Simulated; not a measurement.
**Gd in P-3m1, not its usual structure: parallel and opposed starts**

Wanted: the moments of Gd in P-3m1, not its usual structure and the energy of each order that was tried.

Main program and level: unnamed code; PBE with U = 6 eV on Gd f; plane-wave spin-polarised DFT, collinear, default PAW files, self-consistent single point.

Report form: the programs' logs are mostly left out.

This is not the structure that Gd takes at ambient pressure and room temperature; it is a model or a phase of other conditions.

In doubt: warnings of the run leave room for a lower electronic state (steps 3, 7), so energies may not be the lowest and differences between runs may mislead.

## Step 1: The structure

The structure is trigonal, space group P-3m1 (No. 164). The conventional cell has a = 3.656 Å, b = 3.656 Å, c = 11.780 Å, α = 90.00°, β = 90.00°, γ = 120.00°. Nearest to Gd lie 12 Gd at 3.60 to 3.66 Å. Nearest to Gd lie 12 Gd at 3.64 to 3.66 Å. Nearest to Gd lie 12 Gd at 3.60 to 3.66 Å.

## Step 2: Run 1 (ferro ++++)

The density is converged from the given moments; the state reached depends on that start.

All moments start parallel, the simplest order.

The input, input.yaml:

```yaml
crystal:
  lattice:
    - [3.6555206459, 0.0, 0.0]
    - [-1.827760323, 3.1657737434, 0.0]
    - [0.0, 0.0, 11.77960696]
  atoms:
    - { symbol: Gd, position: [0.0, 0.0, 0.0], spin: 7.0 }
    - { symbol: Gd, position: [0.0, 0.0, 0.5], spin: 7.0 }
    - { symbol: Gd, position: [0.33333333, 0.66666667, 0.24808348], spin: 7.0 }
    - { symbol: Gd, position: [0.66666667, 0.33333333, 0.75191652], spin: 7.0 }
magnetization:
  spin_polarized: true
kpoints:
  mp_grid: { grid: [14, 14, 4] }
hamiltonian:
  xc: pbe
  hubbard: { sites: [{ species: Gd, l: f, u_eff: 6.0 }] }
scf:
  occupations: { method: fermi_dirac, width: 0.1 }
checkpoint:
  write: ground.run
  compress: false
  write_wavefunctions: false
  write_every: 100000
```

The run is started by

```console
> dft run input.yaml --threads 2 --pin off --max-ram 5120MiB --backend cpu --events-out ev --progress --plain --runs-dir out
```

Wall time 2.1 min (2 threads of Arm Neoverse V1, shared host); peak memory 1.4 GiB.

Site moment by atom:

```csv
atom,site moment (μB)
Gd1,7.47
Gd2,7.48
Gd3,7.44
Gd4,7.44
```

The run ends ferromagnetic, with moments up to 7.48 μB.

## Step 3: Start 2: antiferro ++−−

Opposed moments come next; the k mesh has the same density, so that energies compare.

input.yaml, the sections that differ from step 2:

```yaml
crystal:
  lattice:
    - [3.6555206459, 0.0, 0.0]
    - [-1.827760323, 3.1657737434, 0.0]
    - [0.0, 0.0, 11.77960696]
  atoms:
    - { symbol: Gd, position: [0.0, 0.0, 0.0], spin: 7.0 }
    - { symbol: Gd, position: [0.0, 0.0, 0.5], spin: 7.0 }
    - { symbol: Gd, position: [0.33333333, 0.66666667, 0.24808348], spin: -7.0 }
    - { symbol: Gd, position: [0.66666667, 0.33333333, 0.75191652], spin: -7.0 }
# magnetization, kpoints, hamiltonian, scf, checkpoint: as in step 2
```

Elapsed: 2 min, on 2 threads; peak memory 1.4 GiB; 3.9 min of CPU time.

Site moment by atom:

```csv
atom,site moment (μB)
Gd1,7.37
Gd2,7.39
Gd3,-7.38
Gd4,-7.38
```

The run ends antiferromagnetic, with moments up to 7.39 μB, 1.55 meV an atom above the first run in free energy.

## Step 4: Run 3 (antiferro q=(0,1/2,0) +−+−+−+−)

Wavevectors q are in fractions of the reciprocal vectors of the first cell as typed.

This order needs a doubled cell of 8 atoms.

input.yaml, the sections that differ from step 3:

```yaml
crystal:
  lattice:
    - [3.6555206459, 0.0, 0.0]
    - [-3.655520646, 6.3315474868, 0.0]
    - [0.0, 0.0, 11.77960696]
  atoms:
    - { symbol: Gd, position: [0.0, 0.0, 0.0], spin: 7.0 }
    - { symbol: Gd, position: [0.0, 0.5, 0.0], spin: -7.0 }
    - { symbol: Gd, position: [0.0, 0.0, 0.5], spin: 7.0 }
    - { symbol: Gd, position: [0.0, 0.5, 0.5], spin: -7.0 }
    - { symbol: Gd, position: [0.33333333, 0.333333335, 0.24808348], spin: 7.0 }
    - { symbol: Gd, position: [0.33333333, 0.833333335, 0.24808348], spin: -7.0 }
    - { symbol: Gd, position: [0.66666667, 0.166666665, 0.75191652], spin: 7.0 }
    - { symbol: Gd, position: [0.66666667, 0.666666665, 0.75191652], spin: -7.0 }
kpoints:
  mp_grid: { grid: [14, 7, 4] }
# magnetization, hamiltonian, scf, checkpoint: as in step 3
```

Wall time 18 s (2 threads); peak memory 1.6 GiB.

The input was rejected at the start.

The program's message: “Error: memory limit exceeded: the `scf loop` phase needs 5.02 GiB against the run's memory maximum of 5.00 GiB; largest carriers: wavefunctions 2.29 GiB, hubbard atomic tables 1.30 GiB, open shells' s …”

The program's reason: memory limit exceeded: the `scf loop` phase needs 5.02 GiB against the run's memory maximum of 5.00 GiB.

## Step 5: Order 4, typed as antiferro q=(0,1/2,0) +−+−−++−

The cell is doubled to 8 atoms to hold this order.

input.yaml, as its differences from that of step 4:

```diff
@@ -10,4 +10,4 @@
     - { symbol: Gd, position: [0.0, 0.5, 0.5], spin: -7.0 }
-    - { symbol: Gd, position: [0.33333333, 0.333333335, 0.24808348], spin: 7.0 }
-    - { symbol: Gd, position: [0.33333333, 0.833333335, 0.24808348], spin: -7.0 }
+    - { symbol: Gd, position: [0.33333333, 0.333333335, 0.24808348], spin: -7.0 }
+    - { symbol: Gd, position: [0.33333333, 0.833333335, 0.24808348], spin: 7.0 }
     - { symbol: Gd, position: [0.66666667, 0.166666665, 0.75191652], spin: 7.0 }
```

Run time: 18 s. Hardware: 2 threads; peak memory 1.6 GiB.

The input was rejected at the start.

The program's message: “Error: memory limit exceeded: the `scf loop` phase needs 5.03 GiB against the run's memory maximum of 5.00 GiB; largest carriers: wavefunctions 2.29 GiB, hubbard atomic tables 1.30 GiB, open shells' s …”

The program's reason: memory limit exceeded: the `scf loop` phase needs 5.03 GiB against the run's memory maximum of 5.00 GiB.

## Step 6: Run 5 (antiferro q=(0,1/2,1/2) +−+−−++−)

This order needs a doubled cell of 8 atoms.

input.yaml, the sections that differ from step 5:

```yaml
crystal:
  lattice:
    - [3.6555206459, 0.0, 0.0]
    - [-3.655520646, 6.3315474868, 0.0]
    - [-1.827760323, 3.1657737434, 11.77960696]
  atoms:
    - { symbol: Gd, position: [0.0, 0.0, 0.0], spin: 7.0 }
    - { symbol: Gd, position: [0.0, 0.5, 0.0], spin: -7.0 }
    - { symbol: Gd, position: [0.0, 0.75, 0.5], spin: 7.0 }
    - { symbol: Gd, position: [0.0, 0.25, 0.5], spin: -7.0 }
    - { symbol: Gd, position: [0.33333333, 0.209291595, 0.24808348], spin: -7.0 }
    - { symbol: Gd, position: [0.33333333, 0.709291595, 0.24808348], spin: 7.0 }
    - { symbol: Gd, position: [0.66666667, 0.790708405, 0.75191652], spin: 7.0 }
    - { symbol: Gd, position: [0.66666667, 0.290708405, 0.75191652], spin: -7.0 }
kpoints:
  mp_grid: { grid: [14, 14, 14] }
# magnetization, hamiltonian, scf, checkpoint: as in step 5
```

Elapsed: 2.1 min, on 2 threads; peak memory 8.4 GiB.

The input was rejected at the start.

The program's message: “Error: memory limit exceeded: the `cold-start seed` phase needs 22.82 GiB against the run's memory maximum of 5.00 GiB; largest carriers: wavefunctions 14.18 GiB, hubbard atomic tables 8.03 GiB, unmod …”

The program's reason: memory limit exceeded: the `cold-start seed` phase needs 22.82 GiB against the run's memory maximum of 5.00 GiB.

## Step 7: Start 6: antiferro +−+−

A self-consistent run from these starting moments shows which magnetic state they lead to.

input.yaml, the sections that differ from step 6:

```yaml
crystal:
  lattice:
    - [3.6555206459, 0.0, 0.0]
    - [-1.827760323, 3.1657737434, 0.0]
    - [0.0, 0.0, 11.77960696]
  atoms:
    - { symbol: Gd, position: [0.0, 0.0, 0.0], spin: 7.0 }
    - { symbol: Gd, position: [0.0, 0.0, 0.5], spin: -7.0 }
    - { symbol: Gd, position: [0.33333333, 0.66666667, 0.24808348], spin: 7.0 }
    - { symbol: Gd, position: [0.66666667, 0.33333333, 0.75191652], spin: -7.0 }
kpoints:
  mp_grid: { grid: [14, 14, 4] }
# magnetization, hamiltonian, scf, checkpoint: as in step 6
```

It took 3 min on 2 threads; peak memory 1.5 GiB; 5.9 min of CPU time.

The run ends antiferromagnetic, with moments up to 7.46 μB, 7.05 meV an atom below the first run in free energy.

## Step 8: Energies of the orders

Lowest of the starts tried; no proof of the ground state. Ranking, by row:

```csv
typed order,final state,order kept,energy over the lowest (meV an atom),energy (meV a magnetic atom),largest moment (μB),net moment (μB a cell),atoms
antiferro +-+-,antiferromagnetic,yes,0,0,7.458,-0.049,4
ferro ++++,ferromagnetic,yes,7.052,7.052,7.483,31,4
antiferro ++--,antiferromagnetic,yes,8.607,8.607,7.389,0.001,4
```

## Step 9: Summary of results

| Item | Value |
| --- | --- |
| lowest state found | antiferromagnetic (typed antiferro +−+−) |
| largest site moment in that state | 7.46 μB |
| net moment a cell in that state | -0.05 μB |
| next state | ferromagnetic, 7.05 meV a magnetic atom higher |

What this shows: Of the runs that finished, the antiferromagnetic state from the start «antiferro +−+−» lies lowest, with moments up to 7.46 μB, 7.1 meV a magnetic atom below the next, a ferromagnetic state. The moments on Gd change by no more than 2 % between the orders, so they keep their size. Not in the ranking, since the run did not finish: «antiferro q=(0,1/2,0) +−+−+−+−», «antiferro q=(0,1/2,0) +−+−−++−» and «antiferro q=(0,1/2,1/2) +−+−−++−».

What this leaves open: Only free energies at a smearing of 0.1 eV are compared; with states at the Fermi level the differences shift at zero width. Only 3 distinct collinear end states were compared; further patterns, canted and longer-period orders are not in the ranking. The cell is a computed entry of a database, at its computed volume; whether it is the phase that this substance takes at low temperature was not checked, so the results belong to this structure alone. The 4f shell is half filled, so it carries no orbital moment to first order.

[Logs and program files are shortened in this print: banners, set-up blocks, solver, clock and traceback lines can be left out without a mark of their own.]

[Logs are printed without paths, hosts, clocks, repeated set-up lines and the standing remarks that a program may print on its own settings, such as how far it seeks lower states.]

[Hosts, paths, dates, database ids (printed as entryN), source tags and the programs' standing remarks are cut or masked in the printed files.]

[Where a cell is said to come from a database of computed structures, the database is the Materials Project.]
